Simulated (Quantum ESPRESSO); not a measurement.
# GeS: valence-band photoemission, part 4 of 13

What would valence photoemission of GeS look like, and what sets its shape?

From the literature, measured:
- Band energy, separation of the valence valley along Gamma-Y from the VBM (magnitude, approximate): 0.5 eV (ARPES, 27 eV photons; freshly cleaved single crystal; 93 K; read off the ARPES map at a single photon energy (27 eV); out-of-plane dispersion shifts the bands). “Unraveling electronic structure of GeS through ARPES and its correlation with anisotropic optical and transport behavior”, 2024, arxiv:2405.14817.

Quantum ESPRESSO 7.5; DFT, PBE, plane waves, ultrasoft GBRV pseudopotentials, scalar-relativistic (the session's first sound run).

So far, gap on the k-mesh (eV): step 2 (the base run: self-consistent run) 1.13.

**4. Projected DOS and spectra (continued)**

Shapes are the site's partial DOS without matrix elements, which overweights lines from ligand s bands. Emission peaks, by row:

| line | energy (eV) | height (%) |
| --- | --- | --- |
| Ge K-beta valence | -13 | 27.61 |
| Ge K-beta valence | -3.249 | 100 |
| Ge K-beta valence, E along x | -13.1 | 25.86 |
| Ge K-beta valence, E along x | -1.649 | 103.1 |
| Ge K-beta valence, E along y | -12.85 | 31.28 |
| Ge K-beta valence, E along y | -3.599 | 105.5 |
| Ge K-beta valence, E along z | -13.1 | 26 |
| Ge K-beta valence, E along z | -2.699 | 103.1 |
| Ge L3-N1 | -13.3 | 18.92 |
| Ge L3-N1 | -7.999 | 100 |
| Ge L3-N1 | -0.8989 | 52.1 |
| S K-beta | -7.899 | 24.86 |
| S K-beta | -2.499 | 100 |
| S K-beta, E along x | -7.849 | 23.11 |
| S K-beta, E along x | -2.449 | 98.51 |
| S K-beta, E along y | -7.949 | 29.03 |
| S K-beta, E along y | -2.499 | 101.6 |
| S K-beta, E along z | -7.799 | 22.55 |
| S K-beta, E along z | -2.549 | 99.83 |
| S L2,3 | -12.8 | 100 |
| S L2,3 | -7.649 | 13.15 |

Recipe: projected DOS times atomic cross section and asymmetry factor (unpolarised light, 54.7° from the beam), occupied states only, a Lorentzian width of 0.2 eV growing by 0.08 eV per eV of binding energy, and a resolution of 0.1 eV. Curves are cut 10 eV under the photon energy, above any shell that the free atom's threshold puts out of reach, or at the lower edge of the window: 11.2 eV at 21.2 eV, 24.7 eV at 60 eV, 24.7 eV at 1486.7 eV and 24.7 eV at 5950 eV. Matrix elements of the solid and inelastic losses aren't modelled, nor non-dipole terms, which matter above 3 keV.

How the area divides among the shells (%):

| shell | 21.2 eV | 60 eV | 1486.7 eV | 5950 eV |
| --- | --- | --- | --- | --- |
| Ge 3d | 0.0 | 67.4 | 70.4 | 27.6 |
| Ge 4s | 0.1 | 3.3 | 8.1 | 34.2 |
| Ge 4p | 20.4 | 1.1 | 4.4 | 7.7 |
| S 3s | 0.0 | 8.2 | 10.3 | 25.6 |
| S 3p | 79.5 | 20.0 | 6.9 | 4.9 |

**5. The base run: bands**

The bands are solved at chosen points on the fixed potential.

The input, bands.in:

```
&control
  calculation = 'bands'
  prefix = 'pes'
  outdir = './tmp'
  pseudo_dir = './pp'
  verbosity = 'high'
/
&system
  ibrav = 0
  nat = 8
  ntyp = 2
  ecutwfc = 40.0
  ecutrho = 200.0
  occupations = 'smearing'
  nbnd = 60
  smearing = 'fd'
  degauss = 0.00147
/
&electrons
  conv_thr = 4.8e-08
  mixing_beta = 0.5
  electron_maxstep = 120
  diago_full_acc = .true.
/
ATOMIC_SPECIES
Ge 72.6300 ge_pbe_v1.4.uspp.F.UPF
S 32.0600 s_pbe_v1.4.uspp.F.UPF
CELL_PARAMETERS angstrom
 10.481000000 0.000000000 0.000000000
 0.000000000 3.646000000 0.000000000
 0.000000000 0.000000000 4.299000000
ATOMIC_POSITIONS crystal
Ge 0.877900000 0.750000000 0.872300000
Ge 0.622100000 0.250000000 0.372300000
Ge 0.377900000 0.750000000 0.627700000
Ge 0.122100000 0.250000000 0.127700000
S 0.150500000 0.750000000 0.497700000
S 0.349500000 0.250000000 0.997700000
S 0.650500000 0.750000000 0.002300000
S 0.849500000 0.250000000 0.502300000
K_POINTS crystal
91
 0.00000000 0.00000000 0.00000000 1
 0.05000000 0.00000000 0.00000000 1
 0.10000000 0.00000000 0.00000000 1
 0.15000000 0.00000000 0.00000000 1
 0.20000000 0.00000000 0.00000000 1
 0.25000000 0.00000000 0.00000000 1
 ! [... 83 more points ...]
 0.00000000 0.05000000 0.50000000 1
 0.00000000 0.00000000 0.50000000 1
```

Started as:

```bash
$ OMP_NUM_THREADS=1 mpirun -n 4 pw.x -nk 4 -in bands.in > bands.out
```

The program printed:

```text
[banner, memory and clock lines left out]
Program PWSCF v.7.5 starts

          URL

     Atomic positions and unit cell read from directory:
     ./tmp/pes.save/

     Message from routine setup:
     using ibrav=0 with symmetry is DISCOURAGED, use correct ibrav instead

     G-vector sticks info

     bravais-lattice index     =            0
     lattice parameter (alat)  =      19.8062  a.u.
     unit-cell volume          =    1108.6218 (a.u.)^3
     number of atoms/cell      =            8
     number of atomic types    =            2
     number of electrons       =        80.00
     number of Kohn-Sham states=           60
     kinetic-energy cutoff     =      40.0000  Ry
     charge density cutoff     =     200.0000  Ry
     Exchange-correlation=  SLA  PW   PBX  PBC
                           (   1   4   3   4   0   0   0)

     celldm(1)=  19.806220  celldm(2)=   0.000000  celldm(3)=   0.000000
     celldm(4)=   0.000000  celldm(5)=   0.000000  celldm(6)=   0.000000

     crystal axes: (cart. coord. in units of alat)
               a(1) = (   1.000000   0.000000   0.000000 )
               a(2) = (   0.000000   0.347868   0.000000 )
               a(3) = (   0.000000   0.000000   0.410171 )

     reciprocal axes: (cart. coord. in units 2 pi/alat)
               b(1) = (  1.000000  0.000000  0.000000 )
               b(2) = (  0.000000  2.874657  0.000000 )
               b(3) = (  0.000000  0.000000  2.438009 )

     PseudoPot. # 1 for Ge read from file:
     ./pp/ge_pbe_v1.4.uspp.F.UPF
     Pseudo is Ultrasoft + core correction, Zval = 14.0
     Generated by new atomic code, or converted to UPF format
     Using radial grid of  873 points,  6 beta functions with:
                l(1) =   0
                l(2) =   0
                l(3) =   1
                l(4) =   1
                l(5) =   2
                l(6) =   2
     Q(r) pseudized with  8 coefficients,  rinner =    1.400   1.400   1.400
                                                       1.400   1.400

     PseudoPot. # 2 for S  read from file:
     ./pp/s_pbe_v1.4.uspp.F.UPF
     Pseudo is Ultrasoft + core correction, Zval =  6.0
     Generated by new atomic code, or converted to UPF format
     Using radial grid of  907 points,  6 beta functions with:
                l(1) =   0
                l(2) =   0
                l(3) =   1
                l(4) =   1
                l(5) =   2
                l(6) =   2
     Q(r) pseudized with  8 coefficients,  rinner =    1.300   1.300   1.300
                                                       1.300   1.300

     atomic species   valence    mass     pseudopotential
     Ge               14.00    72.63000     Ge( 1.00)
     S                 6.00    32.06000     S ( 1.00)

      8 Sym. Ops., with inversion, found ( 6 have fractional translation)

                                    s                        frac. trans.

      isym =  1     identity

 cryst.   s( 1) = (     1          0          0      )
                  (     0          1          0      )
                  (     0          0          1      )

 cart.    s( 1) = (  1.0000000  0.0000000  0.0000000 )
                  (  0.0000000  1.0000000  0.0000000 )
                  (  0.0000000  0.0000000  1.0000000 )

      isym =  2     180 deg rotation - cart. axis [0,0,1]

 cryst.   s( 2) = (    -1          0          0      )    f =(  0.5000000 )
                  (     0         -1          0      )       (  0.0000000 )
                  (     0          0          1      )       ( -0.5000000 )

 cart.    s( 2) = ( -1.0000000  0.0000000  0.0000000 )    f =(  0.5000000 )
                  (  0.0000000 -1.0000000  0.0000000 )       (  0.0000000 )
                  (  0.0000000  0.0000000  1.0000000 )       ( -0.2050854 )

      isym =  3     180 deg rotation - cart. axis [0,1,0]

 cryst.   s( 3) = (    -1          0          0      )    f =(  0.0000000 )
                  (     0          1          0      )       ( -0.5000000 )
                  (     0          0         -1      )       (  0.0000000 )

 cart.    s( 3) = ( -1.0000000  0.0000000  0.0000000 )    f =(  0.0000000 )
                  (  0.0000000  1.0000000  0.0000000 )       ( -0.1739338 )
                  (  0.0000000  0.0000000 -1.0000000 )       (  0.0000000 )

      isym =  4     180 deg rotation - cart. axis [1,0,0]

 cryst.   s( 4) = (     1          0          0      )    f =(  0.5000000 )
                  (     0         -1          0      )       ( -0.5000000 )
                  (     0          0         -1      )       (  0.5000000 )

 cart.    s( 4) = (  1.0000000  0.0000000  0.0000000 )    f =(  0.5000000 )
                  (  0.0000000 -1.0000000  0.0000000 )       ( -0.1739338 )
                  (  0.0000000  0.0000000 -1.0000000 )       (  0.2050854 )

      isym =  5     inversion

 cryst.   s( 5) = (    -1          0          0      )
                  (     0         -1          0      )
                  (     0          0         -1      )

 cart.    s( 5) = ( -1.0000000  0.0000000  0.0000000 )
                  (  0.0000000 -1.0000000  0.0000000 )
                  (  0.0000000  0.0000000 -1.0000000 )

      isym =  6     inv. 180 deg rotation - cart. axis [0,0,1]

 cryst.   s( 6) = (     1          0          0      )    f =(  0.5000000 )
                  (     0          1          0      )       (  0.0000000 )
                  (     0          0         -1      )       (  0.5000000 )

 cart.    s( 6) = (  1.0000000  0.0000000  0.0000000 )    f =(  0.5000000 )
                  (  0.0000000  1.0000000  0.0000000 )       (  0.0000000 )
                  (  0.0000000  0.0000000 -1.0000000 )       (  0.2050854 )

      isym =  7     inv. 180 deg rotation - cart. axis [0,1,0]

 cryst.   s( 7) = (     1          0          0      )    f =(  0.0000000 )
                  (     0         -1          0      )       ( -0.5000000 )
                  (     0          0          1      )       (  0.0000000 )

 cart.    s( 7) = (  1.0000000  0.0000000  0.0000000 )    f =(  0.0000000 )
                  (  0.0000000 -1.0000000  0.0000000 )       ( -0.1739338 )
                  (  0.0000000  0.0000000  1.0000000 )       (  0.0000000 )

      isym =  8     inv. 180 deg rotation - cart. axis [1,0,0]

 cryst.   s( 8) = (    -1          0          0      )    f =(  0.5000000 )
                  (     0          1          0      )       ( -0.5000000 )
                  (     0          0          1      )       ( -0.5000000 )

 cart.    s( 8) = ( -1.0000000  0.0000000  0.0000000 )    f =(  0.5000000 )
                  (  0.0000000  1.0000000  0.0000000 )       ( -0.1739338 )
                  (  0.0000000  0.0000000  1.0000000 )       ( -0.2050854 )

[...]
cryst. coord.
[...]
k(   84) = (   0.0000000   0.3500000   0.5000000), wk =   0.0219780
        k(   85) = (   0.0000000   0.3000000   0.5000000), wk =   0.0219780
        k(   86) = (   0.0000000   0.2500000   0.5000000), wk =   0.0219780
        k(   87) = (   0.0000000   0.2000000   0.5000000), wk =   0.0219780
        k(   88) = (   0.0000000   0.1500000   0.5000000), wk =   0.0219780
        k(   89) = (   0.0000000   0.1000000   0.5000000), wk =   0.0219780
        k(   90) = (   0.0000000   0.0500000   0.5000000), wk =   0.0219780
        k(   91) = (   0.0000000   0.0000000   0.5000000), wk =   0.0219780

     Dense  grid:    52951 G-vectors     FFT dimensions: (  90,  32,  40)

     Smooth grid:    37905 G-vectors     FFT dimensions: (  80,  30,  36)

     Dynamical RAM for                 wfc:       4.34 MB

     Dynamical RAM for     wfc (w. buffer):       4.34 MB

     Dynamical RAM for           str. fact:       1.62 MB

     Dynamical RAM for           local pot:       0.00 MB

     Dynamical RAM for          nlocal pot:      10.41 MB

     Dynamical RAM for                qrad:       2.27 MB

     Dynamical RAM for          rho,v,vnew:       5.06 MB

     Dynamical RAM for           G-vectors:       3.32 MB

     Dynamical RAM for          h,s,v(r/c):       0.66 MB

     Dynamical RAM for          <psi|beta>:       0.13 MB

     Dynamical RAM for                 psi:       8.67 MB

     Dynamical RAM for                hpsi:       8.67 MB

     Dynamical RAM for                spsi:       8.67 MB

     Dynamical RAM for      wfcinit/wfcrot:       8.75 MB

     Dynamical RAM for           addusdens:      38.98 MB

     Check: negative core charge=   -0.000001

     The potential is recalculated from file :
     ./tmp/pes.save/charge-density

     Starting wfcs are   52 randomized atomic wfcs +    8 random wfcs

     Band Structure Calculation
     Davidson diagonalization with overlap

     Computing kpt #:     1  of    23 on this pool

     Computing kpt #:     2  of    23 on this pool

     Computing kpt #:     3  of    23 on this pool

     Computing kpt #:     4  of    23 on this pool

     Computing kpt #:     5  of    23 on this pool

     Computing kpt #:     6  of    23 on this pool

     Computing kpt #:     7  of    23 on this pool

     Computing kpt #:     8  of    23 on this pool

     Computing kpt #:     9  of    23 on this pool

     Computing kpt #:    10  of    23 on this pool

     Computing kpt #:    11  of    23 on this pool

     Computing kpt #:    12  of    23 on this pool

     Computing kpt #:    13  of    23 on this pool

     Computing kpt #:    14  of    23 on this pool

     Computing kpt #:    15  of    23 on this pool

     Computing kpt #:    16  of    23 on this pool

     Computing kpt #:    17  of    23 on this pool

     Computing kpt #:    18  of    23 on this pool

     Computing kpt #:    19  of    23 on this pool

     Computing kpt #:    20  of    23 on this pool

     Computing kpt #:    21  of    23 on this pool

     Computing kpt #:    22  of    23 on this pool

     Computing kpt #:    23  of    23 on this pool

     ethr =  6.00E-11,  avg # of iterations = 44.9

     End of band structure calculation

          k = 0.0000 0.0000 0.0000 (  4719 PWs)   bands (ev):

   -16.8949 -16.8905 -16.8866 -16.8835 -16.8825 -16.8808 -16.8802 -16.8785
   -16.8576 -16.8572 -16.8536 -16.8507 -16.8506 -16.8495 -16.8360 -16.8333
   -16.8327 -16.8318 -16.8283 -16.8276  -7.1207  -6.7371  -5.5112  -4.8630
    -0.5321   0.0889   1.7156   2.3768   2.6236   3.4297   3.6936   3.9309
     4.0089   4.3899   5.2902   5.4401   5.8345   6.6589   6.6642   7.5039
     8.6315  10.0798  10.2823  10.5498  10.6629  10.9055  11.4660  12.2217
    13.0085  13.6403  13.7503  14.0507  14.2946  15.3144  15.5511  15.5559
    15.6550  16.3880  16.6301  16.7876

          k = 0.0500 0.0000 0.0000 (  4723 PWs)   bands (ev):

   -16.8949 -16.8905 -16.8865 -16.8835 -16.8825 -16.8808 -16.8802 -16.8785
   -16.8576 -16.8572 -16.8536 -16.8507 -16.8506 -16.8496 -16.8360 -16.8333
   -16.8327 -16.8318 -16.8283 -16.8276  -7.1189  -6.7406  -5.5062  -4.8664
    -0.5296   0.0821   1.7262   2.3787   2.6203   3.4031   3.7187   3.9367
     4.0106   4.3862   5.2949   5.4360   5.8318   6.6114   6.6859   7.5002
     8.6672  10.0731  10.2715  10.5433  10.6770  10.9240  11.4688  12.2112
    13.0204  13.6352  13.7336  14.0457  14.2865  15.3067  15.5553  15.5614
    15.6569  16.3875  16.6201  16.7368

          k = 0.1000 0.0000 0.0000 (  4726 PWs)   bands (ev):

   -16.8948 -16.8907 -16.8864 -16.8835 -16.8825 -16.8809 -16.8801 -16.8786
   -16.8576 -16.8572 -16.8535 -16.8507 -16.8506 -16.8497 -16.8359 -16.8332
[...]
15.6646  16.3873  16.5912  16.6368

          k = 0.1500 0.0000 0.0000 (  4716 PWs)   bands (ev):

[...]
15.6832  16.3905  16.5207  16.5464

          k = 0.2000 0.0000 0.0000 (  4726 PWs)   bands (ev):

[...]
15.7183  16.3997  16.4022  16.4890

          k = 0.2500 0.0000 0.0000 (  4722 PWs)   bands (ev):

[...]
15.7735  16.2897  16.4166  16.4221

          k = 0.3000 0.0000 0.0000 (  4726 PWs)   bands (ev):

[...]
15.8491  16.1884  16.3484  16.4415

          k = 0.3500 0.0000 0.0000 (  4722 PWs)   bands (ev):

[...]
15.9385  16.1055  16.2701  16.4738

          k = 0.4000 0.0000 0.0000 (  4728 PWs)   bands (ev):

[...]
15.9774  16.1022  16.1893  16.5113

          k = 0.4500 0.0000 0.0000 (  4732 PWs)   bands (ev):

[...]
15.9487  16.1077  16.2156  16.4914

          k = 0.5000 0.0000 0.0000 (  4744 PWs)   bands (ev):

[...]
16.0270  16.0270  16.3526  16.3526

          k = 0.5000 0.1437 0.0000 (  4708 PWs)   bands (ev):

[...]
16.1561  16.1561  16.3562  16.3562

          k = 0.5000 0.2875 0.0000 (  4718 PWs)   bands (ev):

[...]
15.7942  15.7942  16.7040  16.7040

          k = 0.5000 0.4312 0.0000 (  4718 PWs)   bands (ev):

[...]
15.4666  15.4666  17.0530  17.0530

          k = 0.5000 0.5749 0.0000 (  4740 PWs)   bands (ev):

[...]
15.2954  15.2954  17.3103  17.3103

          k = 0.5000 0.7187 0.0000 (  4752 PWs)   bands (ev):

[...]
15.5117  15.5117  17.4343  17.4343

[...]
15.6781  16.1078  17.0749  17.1317

          k = 0.0000 0.0000 0.4876 (  4712 PWs)   bands (ev):

[...]
15.7720  16.0240  17.1930  17.3089

          k = 0.0000 0.0000 0.6095 (  4722 PWs)   bands (ev):

[...]
15.9095  15.9756  17.3448  17.3755

          k = 0.0000 0.0000 0.7314 (  4710 PWs)   bands (ev):

[...]
15.9770  16.0868  17.3622  17.5244

          k = 0.0000 0.0000 0.8533 (  4720 PWs)   bands (ev):

[...]
16.1389  16.3031  17.2889  17.7194

          k = 0.0000 0.0000 0.9752 (  4716 PWs)   bands (ev):

[...]
16.3771  16.5372  17.2587  17.6102

          k = 0.0000 0.0000 1.0971 (  4720 PWs)   bands (ev):

[...]
16.6275  16.6505  17.1707  17.2792

          k = 0.0000 0.0000 1.2190 (  4716 PWs)   bands (ev):

[...]
5.2815   5.2815   5.8570   5.8570   6.5525   6.5525   7.3218   7.3218
     9.2343   9.2343  10.1093  10.1093  10.3365  10.3365  10.4894  10.4894
    11.5839  11.5839  13.7075  13.7075  16.0111  16.0111  16.3404  16.3404
    16.8432  16.8432  16.9538  16.9538

          k = 0.0500 0.0000 1.2190 (  4716 PWs)   bands (ev):

   -16.8903 -16.8903 -16.8870 -16.8870 -16.8829 -16.8829 -16.8800 -16.8800
   -16.8523 -16.8523 -16.8516 -16.8516 -16.8511 -16.8511 -16.8339 -16.8339
   -16.8313 -16.8313 -16.8306 -16.8306  -6.0687  -6.0687  -5.7316  -5.7316
    -1.1264  -1.1264   0.1512   0.1512   3.4901   3.4901   5.0055   5.0055
     5.2813   5.2813   5.8327   5.8327   6.5629   6.5629   7.3213   7.3213
[... further rows ...]
```

It took 2.1 min on 4 MPI ranks of Arm Neoverse V1, shared host.

Numbers from this step:

* gap on the path: 1.123 eV
* least direct gap on the path: 1.128 eV
* valence top on path: 0.0049 eV

Electronic bands along the path, in eV, zero at the valence-band maximum; v1 is the highest filled band, c1 the lowest empty one:

| point | v4 | v3 | v2 | v1 | c1 | c2 | c3 | c4 |
| --- | --- | --- | --- | --- | --- | --- | --- | --- |
| Γ | -1.67 | -0.84 | -0.84 | 0.00 | 1.13 | 2.58 | 2.78 | 3.05 |
| halfway | -1.74 | -1.43 | -0.68 | -0.09 | 1.77 | 2.47 | 2.62 | 2.93 |
| X | -1.91 | -1.91 | -0.36 | -0.36 | 2.41 | 2.41 | 2.62 | 2.62 |
| halfway | -1.71 | -1.71 | -0.44 | -0.44 | 1.87 | 1.87 | 2.94 | 2.94 |
| S | -1.48 | -1.48 | -1.48 | -1.48 | 1.84 | 1.84 | 1.84 | 1.84 |
| halfway | -1.47 | -1.47 | -1.29 | -1.29 | 1.68 | 1.68 | 1.72 | 1.72 |
| Y | -1.44 | -1.44 | -1.10 | -1.10 | 1.56 | 1.56 | 1.59 | 1.59 |
| halfway | -1.85 | -0.80 | -0.58 | -0.34 | 1.55 | 1.59 | 2.35 | 2.99 |
| Γ | -1.67 | -0.84 | -0.84 | 0.00 | 1.13 | 2.58 | 2.78 | 3.05 |
| halfway | -1.61 | -1.04 | -0.26 | -0.08 | 1.53 | 1.90 | 2.46 | 2.79 |
| Z | -0.95 | -0.95 | -0.18 | -0.18 | 1.73 | 1.73 | 2.61 | 2.61 |
| halfway | -0.81 | -0.81 | -0.19 | -0.19 | 1.71 | 1.71 | 2.52 | 2.52 |
| U | -0.73 | -0.73 | -0.21 | -0.21 | 1.71 | 1.71 | 2.46 | 2.46 |
| halfway | -1.48 | -1.48 | -1.16 | -1.16 | 2.99 | 2.99 | 3.66 | 3.66 |
| R | -1.43 | -1.43 | -1.43 | -1.43 | 2.84 | 2.84 | 2.84 | 2.84 |
| halfway | -1.87 | -1.87 | -1.32 | -1.32 | 2.94 | 2.94 | 3.13 | 3.13 |
| T | -2.17 | -2.17 | -1.38 | -1.38 | 3.15 | 3.15 | 3.33 | 3.33 |
| halfway | -1.51 | -1.51 | -0.67 | -0.67 | 2.08 | 2.08 | 3.58 | 3.58 |
| Z | -0.95 | -0.95 | -0.18 | -0.18 | 1.73 | 1.73 | 2.61 | 2.61 |

At this level the gap is 1.12 eV on the path.

On this path the gap is nearly direct (within 0.01 eV), 1.12 eV, with the valence top between Γ and Z and the conduction bottom at Γ.

(Continued in part 5 of 13.)

[Logs are printed without paths, hosts, clocks, repeated set-up lines and the standing remarks that a program may print on its own settings, such as how far it seeks lower states.]

[Hosts, paths, dates, database ids (printed as entryN), source tags and the programs' standing remarks are cut or masked in the printed files.]

[Maps of the electrostatic potential energy from the unnamed code leave out the sawtooth potential of an applied field or a dipole correction, so their vacuum need not be flat; work functions include it.]

[Peak lists hold at most the 14 tallest peaks of each spectrum; further lines can be left out.]
